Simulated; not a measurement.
# The self-interstitial Si_i (8-fold void) in SiO2 (P3_121) at charge +1

Wanted: the geometry of Si_i (8-fold void) at charge +1 in SiO2 (P3_121), and the states that it brings. We take a cell of 72 host atoms with 1 Si put in.

Method: plane-wave PAW DFT, r2SCAN, HSE06 and PBE0 form with 0.4 exact exchange; relaxation and single points of a defect supercell at fixed charge in a uniform background.

## 1. The starting structure

The cell holds 73 atoms: 25 Si and 48 O. Cell: a = 9.842 Å, b = 9.842 Å, c = 10.833 Å, α = 90.0°, β = 90.0°, γ = 120.0°. It derives from SiO2 (space group P3_121). Nearest the centre at fractional (1.000, 0.173, 0.083): Si73 at 0.00 Å, O54 at 2.26 Å, O6 at 2.26 Å, O59 at 2.27 Å, O7 at 2.27 Å, O13 at 2.39 Å, O44 at 2.39 Å, Si1 at 2.47 Å. The cell carries charge +1.

As a file:

```xyz
73
Lattice="9.8422 0.0000 0.0000 -4.9211 8.5236 0.0000 0.0000 0.0000 10.8331" Properties=species:S:1:pos:R:3 pbc="T T T"
Si    1.3066    2.2631    0.0000
Si   -1.1539    1.9987    3.6110
Si    2.3079    0.0000    1.8055
O     0.3072    1.7610    4.2497
O     0.7818    3.6474    0.6387
O    -1.0891    3.1152    2.4442
O     1.3715    1.1466    1.1668
O     3.2424    0.6144    2.9723
O     2.7678    2.5008    4.7778
Si    1.3066    2.2631    5.4165
Si   -1.1539    1.9987    9.0276
Si    2.3079    0.0000    7.2220
O     0.3072    1.7610    9.6663
O     0.7818    3.6474    6.0552
O    -1.0891    3.1152    7.8608
O     1.3715    1.1466    6.5833
O     3.2424    0.6144    8.3889
O     2.7678    2.5008   10.1944
Si   -1.1539    6.5249    0.0000
Si   -3.6145    6.2605    3.6110
Si   -0.1527    4.2618    1.8055
O    -2.1533    6.0228    4.2497
O    -1.6787    7.9092    0.6387
O    -3.5496    7.3770    2.4442
O    -1.0891    5.4084    1.1668
O     0.7818    4.8762    2.9723
O     0.3072    6.7626    4.7778
Si   -1.1539    6.5249    5.4165
Si   -3.6145    6.2605    9.0276
Si   -0.1527    4.2618    7.2220
O    -2.1533    6.0228    9.6663
O    -1.6787    7.9092    6.0552
O    -3.5496    7.3770    7.8608
O    -1.0891    5.4084    6.5833
O     0.7818    4.8762    8.3889
O     0.3072    6.7626   10.1944
Si    6.2277    2.2631    0.0000
Si    3.7672    1.9987    3.6110
Si    7.2290    0.0000    1.8055
O     5.2283    1.7610    4.2497
O     5.7029    3.6474    0.6387
O     3.8320    3.1152    2.4442
O     6.2926    1.1466    1.1668
O     8.1635    0.6144    2.9723
O     7.6889    2.5008    4.7778
Si    6.2277    2.2631    5.4165
Si    3.7672    1.9987    9.0276
Si    7.2290    0.0000    7.2220
O     5.2283    1.7610    9.6663
O     5.7029    3.6474    6.0552
O     3.8320    3.1152    7.8608
O     6.2926    1.1466    6.5833
O     8.1635    0.6144    8.3889
O     7.6889    2.5008   10.1944
Si    3.7672    6.5249    0.0000
Si    1.3066    6.2605    3.6110
Si    4.7684    4.2618    1.8055
O     2.7678    6.0228    4.2497
O     3.2424    7.9092    0.6387
O     1.3715    7.3770    2.4442
O     3.8320    5.4084    1.1668
O     5.7029    4.8762    2.9723
O     5.2283    6.7626    4.7778
Si    3.7672    6.5249    5.4165
Si    1.3066    6.2605    9.0276
Si    4.7684    4.2618    7.2220
O     2.7678    6.0228    9.6663
O     3.2424    7.9092    6.0552
O     1.3715    7.3770    7.8608
O     3.8320    5.4084    6.5833
O     5.7029    4.8762    8.3889
O     5.2283    6.7626   10.1944
Si    8.9886    1.4785    0.9028
```

The host's dielectric constants go in as inputs: (2.49, 2.49, 2.52) for the electrons alone, (4.64, 4.64, 4.86) with the ions, computed on the host (DFPT, PBEsol, on the r2SCAN cell), and a cell off the functional's own equilibrium shifts the ionic part.

The cell's shortest repeat is 9.8 Å.

The total moment is held at 1 μB.

## 2. Geometry, r2SCAN

Each atom starts 0.05 Å or so off its site in a random direction: a symmetric start keeps its symmetry, and would miss off-centre moves and Jahn–Teller distortions. Forces are taken at one point at (¼, ¼, ¼). The cell holds 1 electron fewer than the neutral one, with a uniform background that keeps it neutral on the whole. The electron count is odd, so at least one spin is unpaired; this run locks the moment at 1 μB.

qp1_M1.relax/input.yaml reads:

```yaml
crystal:
  lattice:
    - [4.92110207, 0.0, 0.0]
    - [-2.46055103, 4.2617994, 0.0]
    - [0.0, 0.0, 5.41653476]
  atoms:
    - { symbol: Si, position: [0.531029, 0.531029, 0.0] }
    - { symbol: Si, position: [0.0, 0.468971, 0.666667] }
    - { symbol: Si, position: [0.468971, 0.0, 0.333333] }
    - { symbol: O, position: [0.269038, 0.413213, 0.784584] }
    - { symbol: O, position: [0.586787, 0.855825, 0.117918] }
    - { symbol: O, position: [0.144175, 0.730962, 0.451251] }
    - { symbol: O, position: [0.413213, 0.269038, 0.215416] }
    - { symbol: O, position: [0.730962, 0.144175, 0.548749] }
    - { symbol: O, position: [0.855825, 0.586787, 0.882082] }
  supercell: [2, 2, 2]
  defects:
    - { interstitial: { symbol: Si, position: [1.0, 0.173454, 0.083333] } }
total_charge: 1
basis:
  ecutwfc: 500
  xc_grid: 2
hamiltonian:
  xc: r2scan
  pseudopotentials: { kind: paw, paw: { folder: soft_1 } }
kpoints:
  mp_grid: { grid: [1, 1, 1], shift: [0.25, 0.25, 0.25] }
magnetization:
  spin_polarized: true
  initial_magnetization: 1
  spin_locking: { lock_magnetization: hard }
scf:
  occupations: { method: fixed }
  max_iter: 60
output:
  forces: true
  charged_corrections:
    epsilon: [2.49, 2.49, 2.52]
    static_epsilon: [4.64, 4.64, 4.86]
    defect_position: [1.0, 0.173476, 0.083333]
relax:
  f_tol: 0.02
  max_steps: 60
  random_displacement: { amplitude: 0.05, seed: 8026 }
checkpoint:
  write: "../qp1_M1.relax.run"
  compress: false
  write_wavefunctions: true
  write_every: 100000
```

The run is started by

```bash
dft run input.yaml --threads 8 --pin off --max-ram 18841MiB --backend cpu --events-out ev --progress --plain --runs-dir out
```

Numbers of over 12 decimals in the logs are rounded to 6 here.

Log:

```text
[... repeated set-up lines and file paths are left out, and long positions are rounded to six places ...]
Warning: This run holds its total moment fixed (magnetization.spin_locking.lock_magnetization: hard) and mixes its density by anderson or broyden (scf.mixing.algorithm, typed or taken by auto). [...]
Engine: dft, aarch64-unknown-linux-gnu
Pseudopotentials: kind: paw
Pseudopotential: Si, paw, valence charge 4, recommended cutoff 500 eV (meta_gga), soft_1/Si.paw
Pseudopotential: O, paw, valence charge 6, recommended cutoff 500 eV (meta_gga), soft_1/O.paw
Functional definition: r2SCAN
  parameter k0 = 0.174
  parameter k1 = 0.065
  parameter a1 = 4.9479
  exchange = r2scan_x(k0 = k0, k1 = k1, a1 = a1)
  correlation = r2scan_c
Crystal: 73 atoms, lattice volume = 908.797 Å³
Basis set: ecut = 500 eV, 23025 PW (Γ), exchange–correlation on 144×144×160 points (8 copies of the dense FFT grid, shifted against one another)
Bands: 267, of which v1, the nominal top of the filled ones, is band 194 counted from 1 (193 counted from 0)
Symmetry: 1 space group operations
k-points: 1
Non-local potential: Si, projectors of the file, l = 0: 2, l = 1: 2, l = 2: 1
Non-local potential: O, projectors of the file, l = 0: 2, l = 1: 2, l = 2: 1
PAW form: soft (Blöchl's): semilocal exchange-correlation on the pseudo side does not see the compensation charge
PAW frozen core: Si, regenerated for the run's functional (the file was generated under x = pbe(κ = 0.804, μ = 0.219515), c = pbe(β = 0.066725))
PAW frozen core: O, regenerated for the run's functional (the file was generated under x = pbe(κ = 0.804, μ = 0.219515), c = pbe(β = 0.066725))
PAW one-centre angular grid: Si, 302 points (default); XC on 160 Gauss nodes
PAW one-centre angular grid: O, 302 points (default); XC on 160 Gauss nodes
Initial density: superposition of atomic densities (chi_scale 0.1, normalization cell, long waves kept (reshape's long-wave potential 0.30 eV rms))
Starting moments: Σ|m| = 1 μB on 73 of 73 sites
Initial wavefunctions: pseudopotential atomic-orbital guess
Functional: x = r2scan, c = r2scan; τ floored in thin density (d = 2e-4 eV/Å³)
SCF iter   1: F=—  HF=-43388.228252 eV  |F-HF|=—  |Δ(HF+E_count)|=         —  Δρ=6.77e-2 (↑6.73e-2 ↓6.77e-2)  dr2=1.50e2  dr2_τ=4.25e0  dr2_m=1.43e-1  M=1.000 μB ∫|m|=1.041 μB  β_m=1.20  ethr=3.10e-3  ⟨swp⟩=5.0  Hψ=1758  notcnv=0  defer=142
preconditioner: auto → Resta (q_TF=auto, 2.366 Å⁻¹)  ε∞=2.9  [insulator: Δε(μ)=1.238 eV  Ē_g=15.208 eV  n_scr=212 (ndim 8)  ℏωp=21.0 eV  f_vac=0.003  ε∞_Penn≈2.9]
spin=Collinear: Resta preconditioning applied to the charge; magnetization (m = ρ↑ − ρ↓) channel mixes plain (no charge-response kernel on spin).
SCF iter   2: F=—  HF=-43358.613053 eV  |F-HF|=—  |Δ(HF+E_count)|=    2.96e1  Δρ=3.33e-2 (↑3.33e-2 ↓3.31e-2)  dr2=3.87e1  dr2_τ=4.41e-1  dr2_m=5.00e-3  M=1.000 μB ∫|m|=1.173 μB  β_m=1.20  ethr=3.10e-3  ⟨swp⟩=3.0  Hψ=955  notcnv=0  defer=142  κ⁻¹=1.0e0(r=1)
SCF iter   3: F=—  HF=-43355.415027 eV  |F-HF|=—  |Δ(HF+E_count)|=    3.20e0  Δρ=1.66e-2 (↑1.65e-2 ↓1.66e-2)  dr2=5.28e0  dr2_τ=8.93e-2  dr2_m=2.40e-3  M=1.000 μB ∫|m|=1.245 μB  β_m=1.20  ethr=3.10e-3  ⟨swp⟩=3.0  Hψ=862  notcnv=0  defer=142  κ⁻¹=4.9e-2(r=2)
SCF iter   4: F=—  HF=-43355.967895 eV  |F-HF|=—  |Δ(HF+E_count)|=   5.53e-1  Δρ=1.03e-2 (↑1.03e-2 ↓1.02e-2)  dr2=1.72e0  dr2_τ=3.85e-2  dr2_m=9.83e-4  M=1.000 μB ∫|m|=1.221 μB  β_m=1.20  ethr=1.37e-3  ⟨swp⟩=2.0  Hψ=484  notcnv=0  defer=142  κ⁻¹=7.4e-3(r=3)
SCF iter   5: F=—  HF=-43356.244594 eV  |F-HF|=—  |Δ(HF+E_count)|=   2.77e-1  Δρ=1.32e-3 (↑1.32e-3 ↓1.30e-3)  dr2=4.71e-2  dr2_τ=1.04e-3  dr2_m=9.10e-4  M=1.000 μB ∫|m|=1.189 μB  β_m=1.20  ethr=4.45e-4  ⟨swp⟩=3.5  Hψ=806  notcnv=0  defer=143  κ⁻¹=2.2e-4(r=4)
SCF iter   6: F=—  HF=-43356.260505 eV  |F-HF|=—  |Δ(HF+E_count)|=   1.59e-2  Δρ=9.24e-4 (↑9.08e-4 ↓9.24e-4)  dr2=2.15e-2  dr2_τ=4.95e-4  dr2_m=1.20e-4  M=1.000 μB ∫|m|=1.180 μB  β_m=1.20  ethr=1.22e-5  ⟨swp⟩=2.5  Hψ=630  notcnv=0  defer=143  κ⁻¹=9.3e-5(r=5)
SCF iter   7: F=—  HF=-43356.273342 eV  |F-HF|=—  |Δ(HF+E_count)|=   1.28e-2  Δρ=2.97e-4 (↑2.97e-4 ↓2.97e-4)  dr2=1.83e-3  dr2_τ=4.69e-5  dr2_m=3.42e-5  M=1.000 μB ∫|m|=1.183 μB  β_m=1.20  ethr=5.56e-6  ⟨swp⟩=3.0  Hψ=747  notcnv=0  defer=143  κ⁻¹=1.1e-5(r=6)
SCF iter   8: F=—  HF=-43356.275222 eV  |F-HF|=—  |Δ(HF+E_count)|=   1.88e-3  Δρ=1.71e-4 (↑1.67e-4 ↓1.71e-4)  dr2=7.15e-4  dr2_τ=1.23e-5  dr2_m=4.63e-6  M=1.000 μB ∫|m|=1.179 μB  β_m=1.20  ethr=4.72e-7  ⟨swp⟩=2.5  Hψ=808  notcnv=0  defer=143  κ⁻¹=4.1e-6(r=7)
SCF iter   9: F=—  HF=-43356.275734 eV  |F-HF|=—  |Δ(HF+E_count)|=   5.13e-4  Δρ=6.68e-5 (↑6.68e-5 ↓6.48e-5)  dr2=1.18e-4  dr2_τ=2.04e-6  dr2_m=9.49e-7  M=1.000 μB ∫|m|=1.180 μB  β_m=1.20  ethr=1.85e-7  ⟨swp⟩=2.5  Hψ=694  notcnv=0  defer=143  κ⁻¹=6.3e-7(r=8)
SCF iter  10: F=—  HF=-43356.275820 eV  |F-HF|=—  |Δ(HF+E_count)|=   8.61e-5  Δρ=2.91e-5 (↑2.74e-5 ↓2.91e-5)  dr2=1.86e-5  dr2_τ=4.48e-7  dr2_m=3.41e-7  M=1.000 μB ∫|m|=1.180 μB  β_m=1.20  ethr=3.05e-8  ⟨swp⟩=2.0  Hψ=691  notcnv=0  defer=143  κ⁻¹=6.8e-7(r=8)
SCF iter  11: F=—  HF=-43356.275837 eV  |F-HF|=—  |Δ(HF+E_count)|=   1.72e-5  Δρ=1.38e-5 (↑1.38e-5 ↓1.34e-5)  dr2=3.75e-6  dr2_τ=1.10e-7  dr2_m=7.92e-8  M=1.000 μB ∫|m|=1.180 μB  β_m=1.20  ethr=2.58e-9  ⟨swp⟩=5.0  Hψ=1610  notcnv=0  κ⁻¹=6.3e-7(r=8)
SCF iter  12: F=-43356.275842 eV  HF=-43356.275841 eV  |F-HF|=1.41e-6  |Δ(HF+E_count)|=   3.58e-6  Δρ=7.54e-6 (↑7.54e-6 ↓7.34e-6)  dr2=1.23e-6  dr2_τ=3.13e-8  dr2_m=1.24e-8  M=1.000 μB ∫|m|=1.180 μB  ethr=9.69e-10  ⟨swp⟩=4.0  Hψ=1577  notcnv=0
SCF 1 converged in 12 iterations: F = -43356.275842 eV  dr2 = 1.23e-6
  greatest PAW one-centre occupation: 0.878 electrons in one spin orbital (limit 2), on the O atom at site 6 (counted from 0), in its partial waves of l = 0
relax step   1: F+E_penalty+E_count = -43356.27584241 eV  Δ(F+E_penalty+E_count) = +0.000e0 eV  max|allowed force component| = 4.510e0 eV/Å  Δτ_max = 0.0000 Å  (12 SCF iters, dr2 threshold 1.00e-5 eV, accepted)
[... the SCF cycles and remarks between the steps are left out from here to the last step ...]
relax step   2: F+E_penalty+E_count = -43358.81502517 eV  Δ(F+E_penalty+E_count) = -2.539e0 eV  max|allowed force component| = 2.628e0 eV/Å  Δτ_max = 0.0670 Å  (7 SCF iters, dr2 threshold 1.00e-4 eV, accepted)
relax step   3: F+E_penalty+E_count = -43360.48628244 eV  Δ(F+E_penalty+E_count) = -1.671e0 eV  max|allowed force component| = 6.076e-1 eV/Å  Δτ_max = 0.1111 Å  (8 SCF iters, dr2 threshold 1.00e-4 eV, accepted)
[...]
SCF iter   2: F=—  HF=-43361.221496 eV  |F-HF|=—  |Δ(HF+E_count)|=   1.31e-3  Δρ=2.07e-4 (↑2.07e-4 ↓1.97e-4)  dr2=1.15e-3  dr2_τ=8.93e-6  dr2_m=4.22e-6  M=1.000 μB ∫|m|=1.228 μB  β_m=1.20  ethr=4.26e-7  ⟨swp⟩=3.0  Hψ=947  notcnv=0  defer=143  κ⁻¹=1.0e0(r=1)
SCF iter   3: F=—  HF=-43361.221289 eV  |F-HF|=—  |Δ(HF+E_count)|=   2.07e-4  Δρ=1.12e-4 (↑1.07e-4 ↓1.12e-4)  dr2=3.35e-4  dr2_τ=4.30e-6  dr2_m=8.43e-7  M=1.000 μB ∫|m|=1.228 μB  β_m=1.20  ethr=2.98e-7  ⟨swp⟩=2.0  Hψ=625  notcnv=0  defer=142  κ⁻¹=5.5e-2(r=2)
SCF iter   4: F=—  HF=-43361.221305 eV  |F-HF|=—  |Δ(HF+E_count)|=   1.59e-5  Δρ=3.79e-5 (↑3.59e-5 ↓3.79e-5)  dr2=1.93e-5  dr2_τ=4.22e-7  dr2_m=1.38e-6  M=1.000 μB ∫|m|=1.228 μB  β_m=1.20  ethr=8.64e-8  ⟨swp⟩=2.0  Hψ=744  notcnv=0  defer=138  κ⁻¹=2.2e-3(r=3)
SCF iter   5: F=—  HF=-43361.222057 eV  |F-HF|=—  |Δ(HF+E_count)|=   7.52e-4  Δρ=2.20e-5 (↑2.17e-5 ↓2.20e-5)  dr2=8.56e-6  dr2_τ=1.68e-7  dr2_m=5.89e-8  M=1.000 μB ∫|m|=1.228 μB  β_m=1.20  ethr=5.00e-9  ⟨swp⟩=3.0  Hψ=915  notcnv=0  defer=137  κ⁻¹=4.9e-4(r=4)
SCF iter   6: F=—  HF=-43361.222059 eV  |F-HF|=—  |Δ(HF+E_count)|=   2.40e-6  Δρ=7.89e-6 (↑7.63e-6 ↓7.89e-6)  dr2=1.13e-6  dr2_τ=2.09e-8  dr2_m=5.66e-8  M=1.000 μB ∫|m|=1.228 μB  β_m=1.20  ethr=2.21e-9  ⟨swp⟩=3.0  Hψ=786  notcnv=0  defer=137  κ⁻¹=1.2e-4(r=5)
SCF iter   7: F=—  HF=-43361.222060 eV  |F-HF|=—  |Δ(HF+E_count)|=   8.75e-7  Δρ=3.39e-6 (↑3.38e-6 ↓3.39e-6)  dr2=2.51e-7  dr2_τ=4.35e-9  dr2_m=1.19e-8  M=1.000 μB ∫|m|=1.228 μB  β_m=1.20  ethr=2.92e-10  ⟨swp⟩=3.0  Hψ=738  notcnv=0  defer=137  κ⁻¹=4.1e-5(r=6)
SCF iter   8: F=-43361.222060 eV  HF=-43361.222060 eV  |F-HF|=3.33e-8  |Δ(HF+E_count)|=   2.42e-7  Δρ=1.41e-6 (↑1.41e-6 ↓1.38e-6)  dr2=4.33e-8  dr2_τ=9.19e-10  dr2_m=3.59e-10  M=1.000 μB ∫|m|=1.228 μB  ethr=2.58e-11  ⟨swp⟩=5.0  Hψ=1738  notcnv=0
SCF 12 converged in 8 iterations: F = -43361.222060 eV  dr2 = 4.33e-8
relax step  12: F+E_penalty+E_count = -43361.22206038 eV  Δ(F+E_penalty+E_count) = -2.163e-4 eV  max|allowed force component| = 1.082e-2 eV/Å  Δτ_max = 0.0087 Å  (8 SCF iters, accepted)
NSCF: frozen V_eff on 1 k-points
the band table was solved once a step of the walk had ended and its energy, with any forces and stress, was formed, with the checks that follow a solve (2937 applications of the Hamiltonian). They found nothing against the state; [...]
iter 1 solved again at ethr=1.12e-11 eV; its pass at ethr=3.10e-3 eV (dr2=4.33e-8 eV) is discarded
SCF iter   1: F=—  HF=-43361.222060 eV  |F-HF|=—  |Δ(HF+E_count)|=         —  Δρ=1.41e-6 (↑1.41e-6 ↓1.38e-6)  dr2=4.34e-8  dr2_τ=9.18e-10  dr2_m=3.58e-10  M=1.000 μB ∫|m|=1.228 μB  β_m=1.20  ethr=1.12e-11  ⟨swp⟩=1.0  Hψ=1490  notcnv=0
SCF iter   2: F=-43361.222060 eV  HF=-43361.222060 eV  |F-HF|=2.24e-8  |Δ(HF+E_count)|=   1.62e-8  Δρ=1.02e-6 (↑1.02e-6 ↓1.02e-6)  dr2=2.43e-8  dr2_τ=5.18e-10  dr2_m=2.14e-11  M=1.000 μB ∫|m|=1.228 μB  ethr=1.12e-11  ⟨swp⟩=3.0  Hψ=1052  notcnv=0
SCF 13 converged in 2 iterations: F = -43361.222060 eV  dr2 = 2.43e-8
NSCF: frozen V_eff on 1 k-points
the band table was solved once a step of the walk had ended and its energy, with any forces and stress, was formed, with the checks that follow a solve (1882 applications of the Hamiltonian). They found nothing against the state; [...]
SCF converged after 2 iterations
Stability not checked: this state was not tested for a lower state beside it, because the mixer in use, unlike msr1, does not test its closes by its own steps (another_mixer; see scf.mixing.algorithm and scf.lower_state_search)
Magnetization: 1.0000 μB (194.0000 up, 193.0000 down)
Absolute magnetization: 1.2331 μB (∫|ρ↑−ρ↓|, with the PAW one-centre terms)
Spin contamination: 0.0234 ħ² per cell (⟨S²⟩ above its minimum at these occupations)
Per-site moments (μB) at R_I (Å): [(0.00350866, 0.667439), (0.000288372, 0.656692), (0.000899136, 0.660766), [... 70 left out ...]
Free energy (F): -43361.222060 eV
Harris-Foulkes:  -43361.222060 eV  (|F-HF|=2.24e-8)
Internal energy: -43361.222060 eV  (E = F + TS)
E sigma→0 (E₀):  -43361.222060 eV
Fermi energy:    5.809886 (↑ 5.809886, ↓ 3.762474) eV
--- Per-component energies (eV) ---
  E_band       = -1861.137296
  E_kinetic    = 9433.595627
  E_local      = -23298.632919  (includes V_loc(G=0)·N_el)
  E_nonlocal   = 3011.110995
  E_hartree    = 8567.701261
  E_xc         = -4767.692375
  E_vxc        = -6264.189650  (∫ρ·V_xc dr)
  E_paw        = -20919.979759  (= ΣΔE_a)
  E_vpaw       = -2268.576993  (= ΣTr[D̂ρ^β])
  E_aug_tail   = 0.013549  (compensation charges beyond the density's cutoff)
  E_vtau       = 390.140567  (kinetic-family band-sum trace: ∫τ·v_τ [+ j·A + Jᵃ·Aᵃ] dr)
  E_ewald      = -15383.894438
  E_core_change = -3.444001  (= ΣΔE_core)
  E_smearing   = -0.000000  (= −TS)
  E_closure    = -0.000000  (closes the sum)
  E_deformation_potential = 12.126989  (in the stress; not in F)
  Σ components = -43361.222060   (vs F -43361.222060, Δ=0.00e0)
--- Forces (eV/Å), atoms counted from 1 ---
  atom   1  Si    -0.00319989    -0.00372764    -0.00247183
  atom   2  Si     0.00023367     0.00312150     0.00055651
  [... 2 atoms left out ...]
  atom   5  O     -0.00203320    -0.00252181     0.00796367
  atom   6  O      0.00208380     0.00039794    -0.00777898
  atom   7  O     -0.00369786     0.00777743    -0.00371148
  [... 5 atoms left out ...]
  atom  13  O     -0.00258548     0.00175997     0.00058481
  [... 25 atoms left out ...]
  atom  39  Si     0.01081173     0.00798202     0.00043686
  [... 4 atoms left out ...]
  atom  44  O     -0.00230672    -0.00102727     0.00526595
  [... 9 atoms left out ...]
  atom  54  O     -0.00312240     0.00460837    -0.00998486
  [... 4 atoms left out ...]
  atom  59  O     -0.00562652    -0.00973134     0.00085662
  [... 13 atoms left out ...]
  atom  73  Si    -0.00911322    -0.00377793    -0.00302826
  max |Σ_I F_I| component: 1.73e-3 eV/Å
--- Charged-cell corrections in eV (Makov–Payne, q = +1.000 e, ε = [4.640, 4.640, 4.860]) ---
  F (periodic)     = -43361.222060  (uncorrected; the corrections below are reported, never added to it)
  E_corr1          = +0.447975  (monopole, q²α_M/2ε̄L, of the cell on which ε is isotropic)
  F Makov-Payne    = -43360.774086  (F + E_corr1; no measured alignment; for a localised charge, not one spread in a band: unchecked)
  no potential alignment in this run, which stands beside a crystal: run the host's input off dft write-host-input, and read the two finished runs by dft place-levels (neither reads a slab, a wire or a sheet, whose cell leaves a vacuum)
--- Band table (eV) ---
  k-point 0 ↑: bands = ["-18.5718", "-18.3406", "-17.8525", "-17.7531", [... 259 left out ...] "15.1417", "15.1671", "15.1968", "15.2587"]
  k-point 0 ↓: bands = ["-18.5337", "-18.3191", "-17.8297", "-17.7452", [... 259 left out ...] "15.1686", "15.1892", "15.2381", "15.3040"]
--- Relaxed structure (12 steps of the walk, 12 accepted, 0 SCFs on fresh bases) ---
  F+E_penalty+E_count = -43361.22206038 eV   max|allowed force component| = 1.082e-2 eV/Å
  atoms:
    - { symbol: Si, position: [0.288045, 0.273594, -0.004215] }
    - { symbol: Si, position: [-0.017972, 0.220777, 0.341440] }
    [... 2 atoms left out ...]
    - { symbol: O, position: [0.322047, 0.432930, 0.069319] }
    - { symbol: O, position: [0.067132, 0.333448, 0.211122] }
    - { symbol: O, position: [0.252528, 0.136154, 0.094296] }
    [... 5 atoms left out ...]
    - { symbol: O, position: [0.170569, 0.233113, 0.873909] }
    [... 25 atoms left out ...]
    - { symbol: Si, position: [0.711783, -0.015108, 0.171113] }
    [... 4 atoms left out ...]
    - { symbol: O, position: [0.829975, 0.063096, 0.292094] }
    [... 9 atoms left out ...]
    - { symbol: O, position: [0.933852, 0.266762, 0.955421] }
    [... 4 atoms left out ...]
    - { symbol: O, position: [0.748713, 0.883750, 0.073268] }
    [... 13 atoms left out ...]
    - { symbol: Si, position: [0.001357, 0.177791, 0.083224] }
```

Run time: 3.3 min. Hardware: 8 threads of Arm Neoverse V2, shared host; peak memory 3.7 GiB.

Step by step:

| step | energy less that of the first step (eV) | largest force component (eV/Å) |
| --- | --- | --- |
| 1 | 0.0000 | 4.5102 |
| 2 | -2.5392 | 2.6284 |
| 3 | -4.2104 | 0.6076 |
| 4 | -4.5882 | 0.9585 |
| 5 | -4.7179 | 0.5192 |
| 6 | -4.7660 | 0.9566 |
| 7 | -4.8509 | 0.6573 |
| 8 | -4.8712 | 0.5457 |
| 9 | -4.9343 | 0.2089 |
| 10 | -4.9390 | 0.0845 |
| 11 | -4.9460 | 0.0353 |
| 12 | -4.9462 | 0.0108 |

The atoms that moved most (Å, from the sites as typed, ahead of the random displacement, the mean shift of all atoms taken out):

| atom | dx | dy | dz | length |
| --- | --- | --- | --- | --- |
| O7 | 0.443 | 0.012 | -0.146 | 0.466 |
| O59 | -0.224 | -0.378 | 0.155 | 0.466 |
| O13 | 0.223 | 0.224 | -0.199 | 0.374 |
| O44 | -0.307 | -0.078 | 0.192 | 0.370 |
| O61 | 0.024 | -0.292 | -0.173 | 0.340 |
| O23 | 0.239 | -0.161 | 0.171 | 0.335 |
| O54 | 0.188 | -0.229 | 0.155 | 0.335 |
| O6 | 0.108 | -0.275 | -0.157 | 0.335 |

The largest force component ends at 0.0108 eV/Å, within the tolerance of 0.02 eV/Å. The energy fell by 4.95 eV, counted from the randomly displaced start.

Neighbours of Si73 at the end:

| atom | distance (Å) |
| --- | --- |
| O6 | 1.922 |
| O54 | 1.925 |
| Si1 | 2.662 |
| Si39 | 2.688 |
| O13 | 2.703 |
| O7 | 2.703 |
| O44 | 2.708 |
| O59 | 2.715 |

(Part 1 of 3 ends here.)

[Logs are printed without paths, hosts, clocks, repeated set-up lines and the standing remarks that a program may print on its own settings, such as how far it seeks lower states.]

[Hosts, paths, dates, database ids (printed as entryN), source tags and the programs' standing remarks are cut or masked in the printed files.]

[A defect's name tells the site on which it was built; relaxed atoms can leave that site.]

[For some hosts the program warned that the k-mesh of the response run may be too coarse for force constants and the static dielectric constant; such warnings are not shown here.]
